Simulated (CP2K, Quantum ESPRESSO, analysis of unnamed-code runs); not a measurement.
# LiF (Fm-3m):Al_Li, a ladder of methods on one cell (CP2K)

Question: at which Fermi levels does Al_Li in LiF (Fm-3m) change its charge, and how much of the answer depends on the basis and the functional? The model is a cell of 64 host atoms with 1 Li taken out and 1 Al put in.

Main program and level: CP2K 2026.2; CP2K Gaussian and plane waves DFT, PBEsol, SR-DZVP basis, GTH potentials; charged supercells in a uniform background, point-charge correction with alignment at far sites; energies and band edges count from a defect-free reference that was run again at each level.

## Step 1: The starting structure

The cell holds 64 atoms: 31 Li, 32 F and 1 Al. Cell: a = 8.167 Å, b = 8.167 Å, c = 8.167 Å, α = 90.0°, β = 90.0°, γ = 90.0°. It derives from LiF (space group Fm-3m). Nearest the centre at fractional (0.498, 0.498, 0.499): Al57 at 0.00 Å, F46 at 2.01 Å, F63 at 2.02 Å, F61 at 2.02 Å, F53 at 2.02 Å, F31 at 2.02 Å, F62 at 2.02 Å, Li58 at 2.85 Å.

Screening for the image-charge correction: ε∞ = 2.08, ε0 = 9.41, from a response run on this crystal (DFPT, PBEsol, Quantum ESPRESSO) at that run's own cell.

The cell's shortest repeat is 8.2 Å.

The lattice is that of the generated start and is not relaxed at this level, so the cell is under some stress. The defect cells started from host positions that belonged to a slightly different cell and were relaxed from there (far atoms can keep part of that offset, which is not corrected); the defect-free reference was therefore run again, with its atoms relaxed in this cell from the symmetric sites after random displacements of about 0.02 Å, and all energies, band edges, site potentials and the largest displacements by state count from it. The distances above are those of the first positions.

## Step 2: Band edges

Levels are counted from the valence top, which comes from the defect-free supercell, zone centre alone; the energy of the host comes from the defect-free supercell at the defects' own k-points, so that the host's part of the sampling error cancels.

The reference run again (same program, basis, grids and k-point as the defect cells; input and log not shown here) gives a total energy of -27618.511 eV, 0.357 eV below the mismatched cell, a highest filled level at -0.681 eV and a lowest empty one at 7.820 eV on its own zero.

The gap at this level is 8.50 eV.

Test of the sampling: at the zone centre alone the host's energy lies 3 meV an atom above its value on a dense mesh of the primitive cell, both taken in plane waves, close enough for the relaxations.

## Step 3: Relaxing each charge state

Each state starts from the atoms near the defect displaced at random, so that no symmetry of the ideal site is imposed. An odd electron count needs spin polarisation, and the total moment is held fixed to keep the state apart from its neighbours in spin. Charge +1 is shown in full.

Input file defect.inp:

```
&GLOBAL
  PROJECT defect
  RUN_TYPE GEO_OPT
  PRINT_LEVEL LOW
&END GLOBAL
&FORCE_EVAL
  METHOD QS
  &DFT
    BASIS_SET_FILE_NAME BASIS_MOLOPT
    POTENTIAL_FILE_NAME GTH_POTENTIALS
    UKS T
    MULTIPLICITY 2
    CHARGE 1
    &MGRID
      CUTOFF 500
      REL_CUTOFF 45
      NGRIDS 5
    &END MGRID
    &QS
      METHOD GPW
      EPS_DEFAULT 1.0E-10
      EXTRAPOLATION USE_PREV_P
    &END QS
    &SCF
      SCF_GUESS ATOMIC
      EPS_SCF 1.0E-5
      MAX_SCF 150
      ADDED_MOS 16 16
      CHOLESKY OFF
      EPS_EIGVAL 1.0E-7
      &DIAGONALIZATION ON
        ALGORITHM STANDARD
      &END DIAGONALIZATION
      &MIXING ON
        METHOD BROYDEN_MIXING
        ALPHA 0.2
        BETA 1.5
        NBUFFER 8
      &END MIXING
      &SMEAR ON
        METHOD FERMI_DIRAC
        ELECTRONIC_TEMPERATURE [K] 116.045
        FIXED_MAGNETIC_MOMENT 1
      &END SMEAR
    &END SCF
    &XC
      &XC_FUNCTIONAL
        &GGA_X_PBE_SOL
        &END GGA_X_PBE_SOL
        &GGA_C_PBE_SOL
        &END GGA_C_PBE_SOL
      &END XC_FUNCTIONAL
    &END XC
    &PRINT
      &KPOINTS ON
      &END KPOINTS
      &MULLIKEN ON
        &EACH
          QS_SCF 0
          GEO_OPT 0
          CELL_OPT 0
          MD 0
        &END EACH
        ADD_LAST NUMERIC
      &END MULLIKEN
      &MO ON
        ENERGIES T
        OCCUPATION_NUMBERS T
        &EACH
          QS_SCF 0
          GEO_OPT 0
          CELL_OPT 0
          MD 0
        &END EACH
        ADD_LAST NUMERIC
      &END MO
      &E_DENSITY_CUBE ON
        STRIDE 2 2 2
        &EACH
          QS_SCF 0
          GEO_OPT 0
          CELL_OPT 0
          MD 0
        &END EACH
        ADD_LAST NUMERIC
      &END E_DENSITY_CUBE
      &V_HARTREE_CUBE ON
        STRIDE 2 2 2
        &EACH
          QS_SCF 0
          GEO_OPT 0
          CELL_OPT 0
          MD 0
        &END EACH
        ADD_LAST NUMERIC
      &END V_HARTREE_CUBE
    &END PRINT
  &END DFT
  &SUBSYS
    &CELL
      A 8.1668544000 0.0000000000 0.0000000000
      B 0.0000000000 8.1668544000 0.0000000000
      C 0.0000000000 0.0000000000 8.1668544000
      PERIODIC XYZ
    &END CELL
    &COORD
      Li  0.0385457281 0.0376028531 0.0384184000
      Li  0.0402997281 2.0537058531 2.0546884000
      Li  2.0544267281 0.0387648531 2.0550274000
      Li  2.0551257281 2.0529908531 0.0386724000
      F   0.0379537281 0.0391098531 2.0545574000
      F   0.0379587281 2.0552528531 0.0385174000
      F   2.0541057281 0.0396088531 0.0383784000
      F   2.0745568905 2.0224907218 2.0227945990
      Li  0.0400837281 0.0386168531 4.0710524000
      Li  0.0395397281 2.0543608531 6.0867804000
      Li  2.0554257281 0.0385088531 6.0864784000
      Li  2.1020912257 2.0634686684 4.0584258147
      F   0.0380157281 0.0391998531 6.0866144000
      F   0.0380267281 2.0552488531 4.0705134000
      F   2.0539067281 0.0392198531 4.0704044000
      F   2.0571535228 2.0451485560 6.1354560840
      Li  0.0388637281 4.0688348531 0.0382994000
      Li  0.0384417281 6.0858048531 2.0554484000
      Li  2.0117685893 4.0841021350 2.0758753221
      Li  2.0551407281 6.0851048531 0.0383224000
      F   0.0379387281 4.0711458531 2.0545224000
      F   0.0379167281 6.0872778531 0.0384344000
      F   2.0539787281 4.0710788531 0.0384344000
      F   2.0560278091 6.0699138462 2.1013702812
      Li  0.0481178680 4.1131305914 4.0456272877
      Li  0.0388167281 6.0860198531 6.0858334000
      Li  2.0471308508 4.0817160448 6.0381748520
      Li  2.0293260627 6.0595832542 4.1044782220
      F   0.0379127281 4.0711098531 6.0866024000
      F   0.0380097281 6.0872218531 4.0705344000
      F   2.0166747615 4.0875250782 4.0995881308
      F   2.0449137897 6.0388705266 6.0953388373
      Li  4.0713957281 0.0380348531 0.0380434000
      Li  4.0235711609 2.0560526557 2.0357704676
      Li  6.0868087281 0.0383808531 2.0543214000
      Li  6.0875597281 2.0539128531 0.0382514000
      F   4.0700707281 0.0391018531 2.0546074000
      F   4.0700477281 2.0552018531 0.0383374000
      F   6.0860877281 0.0391208531 0.0384804000
      F   6.0464441160 2.0626071276 2.0842336533
      Li  4.0917276846 0.0365032136 4.1168149081
      Li  4.0834007260 2.0173195288 6.0558211073
      Li  6.0873107281 0.0387818531 6.0867204000
      Li  6.1237575483 2.0550309756 4.1053567648
      F   4.0699447281 0.0391358531 6.0865754000
      F   4.1097175881 2.0503515152 4.1006883060
      F   6.0864977281 0.0391288531 4.0705974000
      F   6.1311833849 2.0340563504 6.0822541469
      Li  4.0897713258 4.1005543147 0.0727381574
      Li  4.0353199718 6.0683747423 2.0854094725
      Li  6.0528812809 4.0832958069 2.0212239300
      Li  6.0875327281 6.0855148531 0.0388124000
      F   4.0257871564 4.0549232233 2.0377495043
      F   4.0700497281 6.0871518531 0.0384194000
      F   6.0860587281 4.0712208531 0.0384904000
      F   6.1024826821 6.0567070369 2.0185167614
      Al  4.0685781253 4.0364703825 4.1083035997
      Li  4.0395072221 6.0580216260 6.0594834276
      Li  6.1102886014 4.0488982314 6.1252728626
      Li  6.0414201127 6.0779757111 4.0849998869
      F   4.1076431490 4.0580055806 6.1166593956
      F   4.0949128011 6.0593224828 4.1036501707
      F   6.1105579626 4.0898558456 4.0310878592
      F   6.0849241802 6.0761356766 6.1353518241
    &END COORD
    &KIND Li
      BASIS_SET DZVP-MOLOPT-SR-GTH-q3
      POTENTIAL GTH-PBE-q3
    &END KIND
    &KIND F
      BASIS_SET DZVP-MOLOPT-SR-GTH-q7
      POTENTIAL GTH-PBE-q7
    &END KIND
    &KIND Al
      BASIS_SET DZVP-MOLOPT-SR-GTH-q3
      POTENTIAL GTH-PBE-q3
    &END KIND
    &PRINT
      &ATOMIC_COORDINATES ON
      &END ATOMIC_COORDINATES
      &CELL ON
      &END CELL
    &END PRINT
  &END SUBSYS
  &PRINT
    &FORCES ON
    &END FORCES
  &END PRINT
&END FORCE_EVAL
&MOTION
  &GEO_OPT
    OPTIMIZER BFGS
    MAX_ITER 80
    MAX_FORCE [eV*angstrom^-1] 0.04
    RMS_FORCE [eV*angstrom^-1] 0.04
    MAX_DR 5.0E-2
    RMS_DR 3.0E-2
  &END GEO_OPT
  &PRINT
    &TRAJECTORY ON
    &END TRAJECTORY
    &CELL ON
    &END CELL
    &FORCES ON
    &END FORCES
    &RESTART OFF
    &END RESTART
    &RESTART_HISTORY OFF
    &END RESTART_HISTORY
  &END PRINT
&END MOTION
```

Started as:

```sh
> OMP_NUM_THREADS=1 cp2k.psmp -i defect.inp -o defect.out
```

Numbers of over 12 decimals in the logs are rounded to 6 here.

The program printed:

```text
CP2K| version string:                                       CP2K version 2026.2
 CP2K| Input file name                                                defect.inp

[...]
GLOBAL| Basis set file name                                        BASIS_MOLOPT
 GLOBAL| Potential file name                                      GTH_POTENTIALS
[...]
GLOBAL| Project name                                                     defect
 GLOBAL| Run type                                                        GEO_OPT
[...]
GLOBAL| Total number of message passing processes                             1
 GLOBAL| Number of threads for this process                                    1
[...]
CELL| Volume [angstrom^3]:                                           544.708859
 CELL| Vector a [angstrom]:       8.167     0.000     0.000   |a| =     8.166854
 CELL| Vector b [angstrom]:       0.000     8.167     0.000   |b| =     8.166854
 CELL| Vector c [angstrom]:       0.000     0.000     8.167   |c| =     8.166854
 CELL| Angle (b,c), alpha [degree]:                                    90.000000
 CELL| Angle (a,c), beta  [degree]:                                    90.000000
 CELL| Angle (a,b), gamma [degree]:                                    90.000000
 CELL| Numerically orthorhombic:                                             YES
 CELL| Periodicity                                                           XYZ

[...]
TOTAL NUMBERS AND MAXIMUM NUMBERS

  Total number of            - Atomic kinds:                                   3
                             - Atoms:                                         64
                             - Shell sets:                                    64
                             - Shells:                                       289
                             - Primitive Cartesian functions:                319
                             - Cartesian basis functions:                    648
                             - Spherical basis functions:                    615

  Maximum angular momentum of- Orbital basis functions:                        2
                             - Local part of the GTH pseudopotential:          6
                             - Non-local part of the GTH pseudopotential:      2

 MODULE QUICKSTEP: ATOMIC COORDINATES IN ANGSTROM

   Atom Kind Element         X             Y             Z       Z(eff)     Mass
[... as in the input ...]

 SCF PARAMETERS         Density guess:                                    ATOMIC
                        --------------------------------------------------------
                        max_scf:                                             150
                        max_scf_history:                                       0
                        max_diis:                                              4
                        --------------------------------------------------------
                        eps_scf:                                        1.00E-05
                        eps_scf_history:                                0.00E+00
                        eps_diis:                                       1.00E-01
                        eps_eigval:                                     1.00E-07
                        --------------------------------------------------------
                        level_shift [a.u.]:                             0.000000
                        added MOs                                        16   16
                        --------------------------------------------------------
                        Mixing method:                            BROYDEN_MIXING
                                                charge density mixing in g-space
                        --------------------------------------------------------
                        Smear method:                                FERMI_DIRAC
                        Electronic temperature [K]:                        116.0
                        Electronic temperature [a.u.]:                  3.67E-04
                        Accuracy threshold:                             1.00E-10
                        Fixed magnetic moment set to:                        1.0
                        --------------------------------------------------------
                        No outer SCF

 BFGS| Use rational function optimization for step estimation:                NO
 BFGS| Use model Hessian for initial guess:                                  YES
 BFGS| Restart Hessian:                                                       NO
 BFGS| Trust radius:                                                       0.472

[...]
***                     STARTING GEOMETRY OPTIMIZATION                      ***
 ***                                   BFGS                                  ***
[...]
Extrapolation method: initial_guess

 Spin 1

 Number of electrons:                                                        160
 Number of occupied orbitals:                                                160
 Number of molecular orbitals:                                               176

 Spin 2

 Number of electrons:                                                        159
 Number of occupied orbitals:                                                159
[...]
***                    GEOMETRY OPTIMIZATION COMPLETED                      ***
[...]
write_final_structure: Optimization converged, writing XYZ file gladly:
  defect-FINAL-1_14.xyz

 write_final_structure: Optimization converged, writing CIF file gladly:
  defect-FINAL-1_14.cif

 write_final_structure: Done!

                    Reevaluating energy at the minimum

 Extrapolation method: previous_p

 Spin 1

 Number of electrons:                                                        160
 Number of occupied orbitals:                                                160
 Number of molecular orbitals:                                               176

 Spin 2

 Number of electrons:                                                        159
 Number of occupied orbitals:                                                159
 Number of molecular orbitals:                                               175

 Number of orbital functions:                                                615
 Number of independent orbital functions:                                    615

 SCF WAVEFUNCTION OPTIMIZATION

  Step     Update method    Convergence         Total energy    Change
  ------------------------------------------------------------------------------
     1 Broy./Diag. 0.20E+00     0.00006135     -1009.6315852327 -1.01E+03
     2 Broy./Diag. 0.20E+00     0.00000330     -1009.6316012445 -1.60E-05

  *** SCF run converged in     2 steps ***

  Electronic density on regular grids:       -318.9999999818        0.0000000182
  Core density on regular grids:              319.9999999792       -0.0000000208
  Total charge density on r-space grids:        0.9999999974
  Total charge density g-space grids:           0.9999999974

  Overlap energy of the core charge distribution:               1.06e-12
  Self energy of the core charge distribution:              -2260.400860
  Core Hamiltonian energy:                                    591.785758
  Hartree energy:                                             864.069083
  Exchange-correlation energy:                               -205.085583
  Electronic entropic energy:                                  -0.000000
  Fermi energy:                                                 0.273835

  Total energy:                                             -1009.631601
  Total energy (extrapolated to T->0):                      -1009.631601

 MO| ALPHA EIGENVALUES AND OCCUPATION NUMBERS
 MO|
 MO|  Index      Eigenvalue [a.u.]        Eigenvalue [eV]             Occupation
 [... lower levels ...]
 MO|    151              -0.023347              -0.635300               1.000000
 MO|    152              -0.023313              -0.634390               1.000000
 MO|    153              -0.023289              -0.633713               1.000000
 MO|    154              -0.023277              -0.633399               1.000000
 MO|    155              -0.022984              -0.625418               1.000000
 MO|    156              -0.022950              -0.624496               1.000000
 MO|    157              -0.017888              -0.486750               1.000000
 MO|    158              -0.017827              -0.485095               1.000000
 MO|    159              -0.017815              -0.484773               1.000000
 MO|    160               0.228269               6.211504               1.000000
[...]
MO| Sum:                                                             160.000000
 MO| E(Fermi):            0.308697 a.u.          8.400081 eV
 MO| Band gap:            0.092146 a.u.          2.507425 eV

 MO| BETA EIGENVALUES AND OCCUPATION NUMBERS
 MO|
 MO|  Index      Eigenvalue [a.u.]        Eigenvalue [eV]             Occupation
 [... lower levels ...]
[...]
MO|    171               0.409197              11.134827               0.000000
 MO|    172               0.409230              11.135701               0.000000
 MO|    173               0.409861              11.152889               0.000000
 MO|    174               0.412553              11.226151               0.000000
 MO|    175               0.416028              11.320711               0.000000
 MO| Sum:                                                             159.000000
 MO| E(Fermi):            0.238973 a.u.          6.502778 eV
 MO| Band gap:            0.268345 a.u.          7.302043 eV

  Integrated spin density:                                          0.9999999999
  Integrated absolute spin density:                                 1.0230629906

 The sum of alpha and beta density is written in Cube    file format to the file:

 defect-ELECTRON_DENSITY-1_14.cube

 The spin density is written in Cube    file format to the file:

 defect-SPIN_DENSITY-1_14.cube

 !-----------------------------------------------------------------------------!
                     Mulliken Population Analysis

 #  Atom  Element  Kind  Atomic population (alpha,beta) Net charge  Spin moment
       1     Li       1         1.183847     1.168247     0.647906     0.015600
       2     Li       1         1.166924     1.161524     0.671553     0.005400
       3     Li       1         1.167798     1.162428     0.669774     0.005371
       4     Li       1         1.167479     1.162252     0.670270     0.005227
       5     F        2         3.834045     3.835589    -0.669635    -0.001544
       6     F        2         3.834058     3.835575    -0.669633    -0.001517
       7     F        2         3.834180     3.835609    -0.669788    -0.001429
       8     F        2         3.831813     3.834906    -0.666719    -0.003093
       9     Li       1         1.169518     1.151232     0.679250     0.018286
      10     Li       1         1.165644     1.162508     0.671848     0.003135
[...]
60     Li       1         1.186226     1.162529     0.651245     0.023696
      61     F        2         3.760175     3.793117    -0.553292    -0.032943
      62     F        2         3.761169     3.795053    -0.556222    -0.033884
      63     F        2         3.764542     3.798568    -0.563110    -0.034025
      64     F        2         3.832174     3.834973    -0.667148    -0.002799
 # Total charge and spin      160.000000   159.000000     1.000000     1.000000

 !-----------------------------------------------------------------------------!

 ENERGY| Total FORCE_EVAL ( QS ) energy [hartree]          -1009.631601
```

Run time: 1.9 h. Hardware: 1 thread of Arm Neoverse V1, shared host; peak memory 2.1 GiB.

The trajectory file begins after the first move, so step 0 below is not the start; the moves count from the displaced start. The last entry is the final structure solved once more.

(Continued in part 2 of 3.)

[Logs are printed without paths, hosts, clocks, repeated set-up lines and the standing remarks that a program may print on its own settings, such as how far it seeks lower states.]

[Hosts, paths, dates, database ids (printed as entryN), source tags and the programs' standing remarks are cut or masked in the printed files.]

[For some hosts the program warned that the k-mesh of the response run may be too coarse for force constants and the static dielectric constant; such warnings are not shown here.]

[Charge tables in the logs are Mulliken or Hirshfeld populations, whose sizes and signs can differ; where basis functions stand at a vacancy, SIESTA counts their charge against the missing atom's valence.]

[In relaxation paths of CP2K, step 0 can be the structure after the first move, since the trajectory file begins there, and the last row can be the final structure solved once more.]

[This study's Quantum ESPRESSO runs used version 7.5.]
